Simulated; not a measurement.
# Cost against accuracy in the optics of HfCl (model structure), part 2 of 2

Settings are changed, step by step, from a base run on HfCl (model structure). The structure is a model built here, which may or may not match a known phase.

DFT, PBE, plane-wave PAW, default files, scalar-relativistic, independent-particle optical response without local fields.

So far. Step 4 (Spin-orbit coupling): The strongest peak goes from 6.74 to 7.29 eV, at 13 times the base run's time. Step 6 (Uniaxial strain, x -4.0 %): The strongest peak, at 6.74 eV before, now lies at 3.53 eV, at 1.8 times the base run's time.

## Step 7: Functional LDA

The cell stays as it is, so only the potential changes with the functional.

This step: DFT, LDA, plane-wave PAW, default files, scalar-relativistic, independent-particle optical response without local fields.

File input.yaml:

```yaml
crystal:
  lattice:
    - [3.3970085446, 0.0, 0.0]
    - [1.6985042723, 2.9418956965, 0.0]
    - [0.0, 0.0, 20.8]
  atoms:
    - { symbol: Hf, position: [0.3333333333, 0.3333333333, 0.5551083204] }
    - { symbol: Hf, position: [0.6666666667, 0.6666666667, 0.4448916796] }
    - { symbol: Cl, position: [0.0, 0.0, 0.3605679194] }
    - { symbol: Cl, position: [0.0, 0.0, 0.6394320806] }
kpoints:
  mp_grid: { grid: [12, 12, 1] }
scf:
  occupations: { method: fermi_dirac, width: 0.05 }
hamiltonian:
  xc: lda
  pseudopotentials: { kind: paw }
output:
  optics:
    e_range: [0, 12]
    de: 0.05
    sigma: 0.05
    drude_damping: 0.03
    nscf_kmesh: { grid: [21, 21, 1] }
    bands: { spectra_wanted_up_to: 12 }
```

On the command line:

```
$ dft run input.yaml --threads 4 --pin off --max-ram 8192MiB --backend cpu --events-out ev --progress --plain --runs-dir out
```

Numbers of over 12 decimals in the logs are rounded to 6 here.

The program printed:

```text
[...]
Crystal: 4 atoms, lattice volume = 207.868 Å³
Basis set: ecut = 420 eV, 4089 PW (Γ)
Bands: 40, of which v1, the nominal top of the filled ones, is band 33 counted from 1 (32 counted from 0)
[...]
k-points: 19 of 144
[...]
SCF 1 converged in 11 iterations: F = -33046.898741 eV  dr2 = 6.96e-13
[...]
SCF converged after 11 iterations
Free energy (F): -33046.898741 eV
[...]
Fermi energy:    3.523033 eV
[...]
(head of the table of spectra)
# intraband_term = drude
# n_periodic_directions = 2
[...]
# eps1_interband_at_0_completed(xx yy zz) = 13.322564 13.322564 5.091146
# k_sum = mesh_cells
# eps2_relative_error = 0.0014
# drude_weight_relative_error = 0.0113
# eps1_interband_at_0_relative_error = 0.0065
# f_sum_interband_n_eff(xx yy zz) = 32.769777 32.769777 33.234639
# f_sum_interband_n_eff_momentum_only(xx yy zz) = 33.775416 33.775416 34.267636
# fermi_ev = 3.528621
# fermi_mp_grid = 21 21 1
# fermi_mp_shift = 0 0 0
# occupation_method = fermi_dirac
# smearing_width_ev = 5e-2
# drude_damping_ev = 3e-2
[...]
# drude_plasma_energy_ev(xx yy zz) = 0.953632 0.953632 0.000000
# f_sum_intraband_n_eff(xx yy zz) = 0.137099 0.137099 0.000000
# f_sum_n_eff(xx yy zz) = 32.906876 32.906876 33.234639 of n_electrons = 66.000000
```

Elapsed: 44 s, on 4 threads of Intel Xeon Platinum 8559C (Emerald Rapids), shared host; peak memory 1.6 GiB; 2.8 min of CPU time.

Numbers from this step:

* strongest absorbance peak: 6.596 eV
* peak absorbance: 24.34 %
* bands summed: 80
* spectra valid up to: 17.88 eV
* program's estimate of the k-sum error in Im epsilon: 0.14 %
* electrons in the f-sum: 32.91

The absorbance of the free sheet has structure finer than the step of the table below, so its rows give means over 0.5 eV, whole bins alone (the curve runs from 0.3 to 12 eV). Peaks (eV: height): base run 3.20: 21.4, 5.70: 17.4, 6.45: 20.2, 6.75: 23.5, 7.25: 23.2, 9.50: 17.3, 11.10: 18.7; functional LDA 3.10: 21.8, 5.50: 18.1, 6.35: 20.8, 6.60: 24.3, 7.10: 23.5, 9.30: 16.1, 10.95: 20.9.

The runs together. Absorbance of the free sheet against photon energy; means over each step:

```
photon energy (eV)  base run (%)  functional LDA (%)
               1.0          3.48                3.51
               1.5          3.91                4.09
               2.0          5.21                5.54
               2.5          10.9                11.5
               3.0          14.5                15.6
               3.5          13.2                12.1
               4.0          6.01                5.34
               4.5          4.55                4.85
               5.0          5.77                6.19
               5.5          12.1                15.3
               6.0          14.0                14.1
               6.5          16.7                19.4
               7.0          18.8                18.6
               7.5          12.4                9.45
               8.0          10.5                11.1
               8.5          11.4                11.5
               9.0          10.1                11.1
               9.5          14.6                15.0
              10.0          13.2                12.2
              10.5          13.6                13.8
              11.0          15.3                16.2
              11.5          15.4                13.7
```

The strongest peak goes from 6.74 to 6.60 eV, at about the same cost.

## Step 8: Settings drawn wide

A setting or two is moved away from the usual value to see whether the spectrum cares.

This step: DFT, revPBE, plane-wave PAW, default files, scalar-relativistic, independent-particle optical response without local fields.

input.yaml: that of step 7 with these lines changed.

```diff
@@ -13,5 +13,6 @@
 scf:
-  occupations: { method: fermi_dirac, width: 0.05 }
+  occupations: { method: fermi_dirac, width: 0.01 }
+  eigensolver: { kind: davidson }
 hamiltonian:
-  xc: lda
+  xc: revpbe
   pseudopotentials: { kind: paw }
```

The program printed:

```text
[...]
Crystal: 4 atoms, lattice volume = 207.868 Å³
Basis set: ecut = 420 eV, 4089 PW (Γ)
Bands: 40, of which v1, the nominal top of the filled ones, is band 33 counted from 1 (32 counted from 0)
[...]
k-points: 19 of 144
[...]
SCF 1 converged in 11 iterations: F = -33629.722426 eV  dr2 = 5.18e-12
[...]
SCF converged after 11 iterations
Free energy (F): -33629.722426 eV
[...]
Fermi energy:    4.014662 eV
[...]
(head of the table of spectra)
# intraband_term = drude
# n_periodic_directions = 2
[...]
# eps1_interband_at_0_completed(xx yy zz) = 13.276659 13.276659 4.941366
# k_sum = mesh_cells
# eps2_relative_error = 0.0007
# drude_weight_relative_error = 0.0060
# eps1_interband_at_0_relative_error = 0.0052
# f_sum_interband_n_eff(xx yy zz) = 32.466393 32.466393 32.935277
# f_sum_interband_n_eff_momentum_only(xx yy zz) = 33.257225 33.257225 33.735087
# fermi_ev = 4.050484
# fermi_mp_grid = 21 21 1
# fermi_mp_shift = 0 0 0
# occupation_method = fermi_dirac
# smearing_width_ev = 1e-2
# drude_damping_ev = 3e-2
[...]
# drude_plasma_energy_ev(xx yy zz) = 0.836179 0.836179 0.000000
# f_sum_intraband_n_eff(xx yy zz) = 0.105407 0.105407 0.000000
# f_sum_n_eff(xx yy zz) = 32.571801 32.571801 32.935277 of n_electrons = 66.000000
```

Run time: 55 s. Hardware: 4 threads; peak memory 1.6 GiB; 3.6 min of CPU time.

Numbers from this step:

```
strongest absorbance peak                           : 7.297 eV
peak absorbance                                     : 23.58 %
bands summed                                        : 75
spectra valid up to                                 : 16.12 eV
program's estimate of the k-sum error in Im epsilon : 0.07 %
electrons in the f-sum                              : 32.57
```

The Fermi-Dirac width of 0.01 eV acts as an electron temperature of 120 K in the carriers' term.

The absorbance of the free sheet has structure finer than the step of the table below, so its rows give means over 0.25 eV, whole bins alone (the curve runs from 0.3 to 12 eV). Peaks (eV: height): base run 3.200: 21.4, 5.700: 17.4, 6.450: 20.2, 6.750: 23.5, 7.250: 23.2, 9.500: 17.3, 11.100: 18.7; settings drawn wide 3.200: 20.9, 5.750: 17.4, 6.500: 19.1, 6.800: 22.4, 7.300: 23.6, 9.600: 17.4, 11.200: 18.4.

The runs together. Absorbance of the free sheet against photon energy; means over each step:

```
photon energy (eV)  base run (%)  settings drawn wide (%)
              0.50          3.09                     3.15
              0.75          3.38                     3.36
              1.00          3.48                     3.49
              1.25          3.56                     3.55
              1.50          3.81                     3.78
              1.75          4.56                     4.50
              2.00          5.19                     5.17
              2.25          6.94                     6.57
              2.50          11.6                     11.6
              2.75          12.8                     12.8
              3.00          12.8                     12.7
              3.25          17.9                     17.7
              3.50          13.0                     13.2
              3.75          8.95                     9.04
              4.00          5.57                     5.76
              4.25          4.65                     4.64
              4.50          4.42                     4.38
              4.75          5.05                     4.90
              5.00          5.81                     5.59
              5.25          6.33                     6.26
              5.50          12.5                     10.4
              5.75          16.4                     16.6
              6.00          13.3                     13.4
              6.25          14.0                     13.8
              6.50          16.4                     15.7
              6.75          19.8                     18.7
              7.00          17.5                     17.9
              7.25          20.0                     20.3
              7.50          10.2                     11.4
              7.75          10.3                     10.2
              8.00          10.8                     10.1
              8.25          9.72                     9.55
              8.50          11.4                     11.4
              8.75          11.8                     11.9
              9.00          9.76                     9.64
              9.25          10.2                     9.56
              9.50          15.9                     14.7
              9.75          15.4                     16.0
             10.00          12.7                     13.7
             10.25          12.5                     12.2
             10.50          14.1                     13.7
             10.75          13.7                     14.0
             11.00          15.7                     13.8
             11.25          15.5                     16.2
             11.50          15.6                     16.0
             11.75          14.3                     15.1
```

The strongest peak goes from 6.74 to 7.30 eV, at about the same cost.

## Step 9: The ladder

Missteps, static runs and runs along another axis are left out of this table.

Times are for 4 threads of Intel Xeon Platinum 8559C (Emerald Rapids), shared host. The series side by side:

```
no.                        run  strongest absorbance peak (eV)    time  memory (GiB)
  1                   spectrum                           6.743    45 s           1.6
  2        spin-orbit coupling                           7.287  10 min           4.5
  3  uniaxial strain, x -4.0 %                           3.529    84 s           2.9
  4             functional LDA                           6.596    44 s           1.6
  5        settings drawn wide                           7.297    55 s           1.6
```

## Step 10: What came out

```
strongest absorbance peak : 6.74 eV
peak absorbance           : 23.5 %
```

**Reading.** In the base run the highest peak of the absorbance, the carriers’ rise at the lowest energies apart, is 23.5 % of normally incident light, at 6.74 eV (E ∥ x, up to 12 eV). The carriers' damping of 0.03 eV is typed, not computed; it shapes the response at the lowest energies. The run has no spin polarisation; magnetic order or correlation, untested here, could change the spectrum. Spin-orbit coupling is left out of the base run although heavy atoms are present. In the base run the cell is 20.8 Å high, and the in-plane polarisability is (ε − 1) times that height over 4π; a run in another cell uses its own height. Bands touch or overlap by little at this level, so the carriers are few and their weight hangs on smearing, mesh and functional. The Fermi-Dirac width of 0.05 eV acts as an electron temperature of 580 K in the carriers' term.

[Logs are printed without paths, hosts, clocks, repeated set-up lines and the standing remarks that a program may print on its own settings, such as how far it seeks lower states.]

[Hosts, paths, dates, database ids (printed as entryN), source tags and the programs' standing remarks are cut or masked in the printed files.]
